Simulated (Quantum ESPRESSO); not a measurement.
# TaC (Fm-3m): zone-centre phonons

Aim: the zone-centre modes of TaC (Fm-3m).

Method: DFT LDA, scalar-relativistic, plane waves, PseudoDojo norm-conserving pseudopotentials, in Quantum ESPRESSO 7.5.

Most raw output is cut from this account.

The database entry behind the starting cell differs from later determinations by our own check (0.1 to 0.3 % short, probably kX units), so it need not match the best structure at ambient conditions.

## (1) Set-up

It takes space group Fm-3m (No. 225, cubic). Conventional cell: a = 4.446 Å, b = 4.446 Å, c = 4.446 Å, α = 90.00°, β = 90.00°, γ = 90.00°. Nearest to Ta lie 6 C at 2.22 Å. C has 6 Ta at 2.22 Å nearest. Farther neighbours are not listed.

## (2) A probe with smearing

A cheap run with smearing and empty bands tells whether the crystal has a gap, which decides between fixed occupations and smearing later on.

probe.in

```
 &control
    calculation='scf',
    prefix='x',
    outdir='./tmp',
    pseudo_dir='./pseudo',
    tprnfor=.true.,
    tstress=.true.,
    verbosity='high',
 /
 &system
    ibrav=0,
    nat=2,
    ntyp=2,
    ecutwfc=82.0,
    occupations='smearing',
    smearing='gaussian',
    degauss=0.01,
 /
 &electrons
    conv_thr=1.0d-07,
    mixing_beta=0.7,
    electron_maxstep=100,
 /
ATOMIC_SPECIES
 Ta    180.9479  Ta.upf
 C      12.0110  C.upf
CELL_PARAMETERS angstrom
     0.000000000    2.223000000    2.223000000
     2.223000000    0.000000000    2.223000000
     2.223000000    2.223000000    0.000000000
ATOMIC_POSITIONS crystal
 Ta     0.000000000   0.000000000   0.000000000
 C      0.500000000   0.500000000   0.500000000
K_POINTS automatic
 8 8 8 0 0 0
```

Run with:

```sh
OMP_NUM_THREADS=1 mpirun -n 4 pw.x -nk 4 -in probe.in > probe.out
```

Elapsed: 16 s, on 4 MPI ranks of Intel Xeon at 2.50GHz (Skylake/Cascade Lake), shared host; 46 s of CPU time.

Read from the output:

```
volume per atom   : 10.99 Å³
pressure          : -9.208 GPa
gap on the k-mesh : 0 eV
```

No gap opens on this mesh, so smearing is kept; the start stands at -9.2 GPa.

## (3) Relaxation

The relaxation runs at a cutoff a fifth above that of the response, since stress converges more slowly with the basis than frequencies do. Forces and stress are brought to rest with tight thresholds.

relax.in

```
 &control
    calculation='vc-relax',
    prefix='x',
    outdir='./tmp',
    pseudo_dir='./pseudo',
    tprnfor=.true.,
    tstress=.true.,
    forc_conv_thr=2.0d-05,
    etot_conv_thr=1.0d-07,
    nstep=40,
 /
 &system
    ibrav=0,
    nat=2,
    ntyp=2,
    ecutwfc=98,
    occupations='smearing',
    smearing='mv',
    degauss=0.02,
 /
 &electrons
    conv_thr=1.0d-11,
    mixing_beta=0.7,
    electron_maxstep=100,
 /
 &ions
 /
 &cell
    press_conv_thr=0.2,
 /
ATOMIC_SPECIES
 Ta    180.9479  Ta.upf
 C      12.0110  C.upf
CELL_PARAMETERS angstrom
     0.000000000    2.223000000    2.223000000
     2.223000000    0.000000000    2.223000000
     2.223000000    2.223000000    0.000000000
ATOMIC_POSITIONS crystal
 Ta     0.000000000   0.000000000   0.000000000
 C      0.500000000   0.500000000   0.500000000
K_POINTS automatic
 14 14 14 0 0 0
```

Run with:

```sh
OMP_NUM_THREADS=1 mpirun -n 4 pw.x -nk 4 -in relax.in > relax.out
```

Run time: 6 min. Hardware: 4 MPI ranks.

The steps of the relaxation:

```csv
step,energy less that of the first step (eV),largest force (eV/Å),pressure (GPa),volume (Å³)
1,0.0000,0.0000,-9.12,21.97
2,-0.0072,0.0000,7.51,20.96
3,-0.0169,0.0000,-0.31,21.41
4,-0.0170,0.0000,-0.01,21.39
5,-0.0170,0.0000,0.01,21.39
6,-0.0169,0.0000,0.01,21.39
```

```csv
"conventional cell, symmetrised",before,after,change
a (Å),4.446,4.406,-0.9 %
b (Å),4.446,4.406,-0.9 %
c (Å),4.446,4.406,-0.9 %
volume (Å³/atom),10.99,10.69,-2.7 %
```

Final coordinates:

```xyz
2
Lattice="0.0000 2.2032 2.2032 2.2032 0.0000 2.2032 2.2032 2.2032 0.0000" Properties=species:S:1:pos:R:3 pbc="T T T"
Ta    0.0000    0.0000    0.0000
C     2.2032    2.2032    2.2032
```

The last row of the table of steps is pw.x's closing run on a basis chosen anew for the final cell, so its energy can jump.

This step gave:

```yaml
volume_per_atom: 10.69 Å³
pressure: 0.008 GPa
```

The volume changes by -2.7 % from the cell with which this run began.

## (4) Ground state

The response is built on this ground state, so it is converged far tighter than an energy would need. Smearing stays on, as the first look found no gap above 0.3 eV.

scf.in

```
 &control
    calculation='scf',
    prefix='x',
    outdir='./tmp',
    pseudo_dir='./pseudo',
    tprnfor=.true.,
    tstress=.true.,
 /
 &system
    ibrav=0,
    nat=2,
    ntyp=2,
    ecutwfc=82.0,
    occupations='smearing',
    smearing='mv',
    degauss=0.02,
 /
 &electrons
    conv_thr=1.0d-12,
    mixing_beta=0.7,
    electron_maxstep=100,
 /
ATOMIC_SPECIES
 Ta    180.9479  Ta.upf
 C      12.0110  C.upf
CELL_PARAMETERS angstrom
     0.000000000    2.203183110    2.203183110
     2.203183110    0.000000000    2.203183110
     2.203183110    2.203183110    0.000000000
ATOMIC_POSITIONS crystal
 Ta     0.000000000   0.000000000   0.000000000
 C      0.500000000   0.500000000   0.500000000
K_POINTS automatic
 14 14 14 0 0 0
```

Run with:

```sh
OMP_NUM_THREADS=1 mpirun -n 4 pw.x -nk 4 -in scf.in > scf.out
```

The job ended after 77 s (4 MPI ranks).

This step gave:

- pressure: -0.05200 GPa

The cell stands at -0.052 GPa, close enough for phonons.

## (5) Zone-centre response

At q = 0 one unit cell holds all displacements; symmetry groups them into irreducible representations that are solved one by one. With smeared occupations no response to a homogeneous field can be asked.

ph.in

```
phonons
 &inputph
    prefix='x',
    outdir='./tmp',
    fildyn='g.dyn',
    tr2_ph=1.0d-18,
    alpha_mix(1)=0.4,
    nmix_ph=8,
 /
0.000000000000 0.000000000000 0.000000000000
```

Run with:

```sh
OMP_NUM_THREADS=1 mpirun -n 4 ph.x -nk 4 -in ph.in > ph.out
```

Elapsed: 7 min, on 4 MPI ranks; 22 min of CPU time.

Read from the output:

```
largest acoustic frequency at the zone centre before the sum rule : -0.16 cm⁻¹
highest optical zone-centre mode (no LO-TO term)                  : 573.6 cm⁻¹
lowest optical zone-centre mode                                   : 573.6 cm⁻¹
```

The acoustic modes at Γ come out as far as 0.2 cm⁻¹ from zero, where they should vanish, a small numerical error.

## (6) Modes with the sum rule

A rigid shift of the crystal must cost nothing, but grids and finite bases break this; the acoustic sum rule is imposed before the matrix is diagonalised again.

dynmat.in

```
 &input
    fildyn='g.dyn',
    asr='simple',
    fileig='dynmat.eig',
 /
```

Run with:

```sh
dynmat.x -in dynmat.in > dynmat.out
```

Wall time 0.99 s (1 thread).

Unit eigenvectors of the mass-weighted matrix after the sum rule; no LO-TO term. Modes at Γ, with each element's share of the kinetic energy:

```csv
mode,frequency (cm⁻¹),symmetry,Ta %,C %
1,0.0,acoustic,94,6
2,0.0,acoustic,94,6
3,0.0,acoustic,94,6
4,573.6,T1u,6,94
5,573.6,T1u,6,94
6,573.6,T1u,6,94
```

Displacements in mode 5 (573.6 cm⁻¹), the largest set to 1:
```
Ta1  0.00  0.00 -0.07
C2   0.00  0.00  1.00
```

The rule moves no optical mode by more than 0.1 cm⁻¹.

## (7) Results

| Quantity | Value |
| --- | --- |
| space group after relaxation | Fm-3m |
| volume per atom | 10.7 Å³ |
| highest optical zone-centre mode (no LO-TO term) | 573.6 cm⁻¹ |
| imaginary optical modes at the zone centre (no q mesh in this session) | none |

**Reading.** At the LDA level the optical modes of TaC (Fm-3m) at the zone centre lie at 574 cm⁻¹. Left out of this account: PBE with PseudoDojo NC, since it is gradient-corrected and no frozen-mode check or second program bears its response out; PBEsol with PseudoDojo NC, since it is gradient-corrected and no frozen-mode check or second program bears its response out. What is said of the levels holds for those shown. These are harmonic frequencies at zero temperature: anharmonic shifts and linewidths and thermal expansion are left out. Spin-orbit coupling is left out, which can matter for the heavy elements here. In a metal the frequencies hang on the k mesh and the smearing, most of all near Kohn anomalies. The runs are without spin polarisation, although the cell has an odd electron count or an open d or f shell, so a magnetic state was not tested.

[Host names and launcher messages were left out of these logs when they were recorded.]

[Logs are printed without paths, hosts, clocks, repeated set-up lines and the standing remarks that a program may print on its own settings, such as how far it seeks lower states.]

[Hosts, paths, dates, database ids (printed as entryN), source tags and the programs' standing remarks are cut or masked in the printed files.]
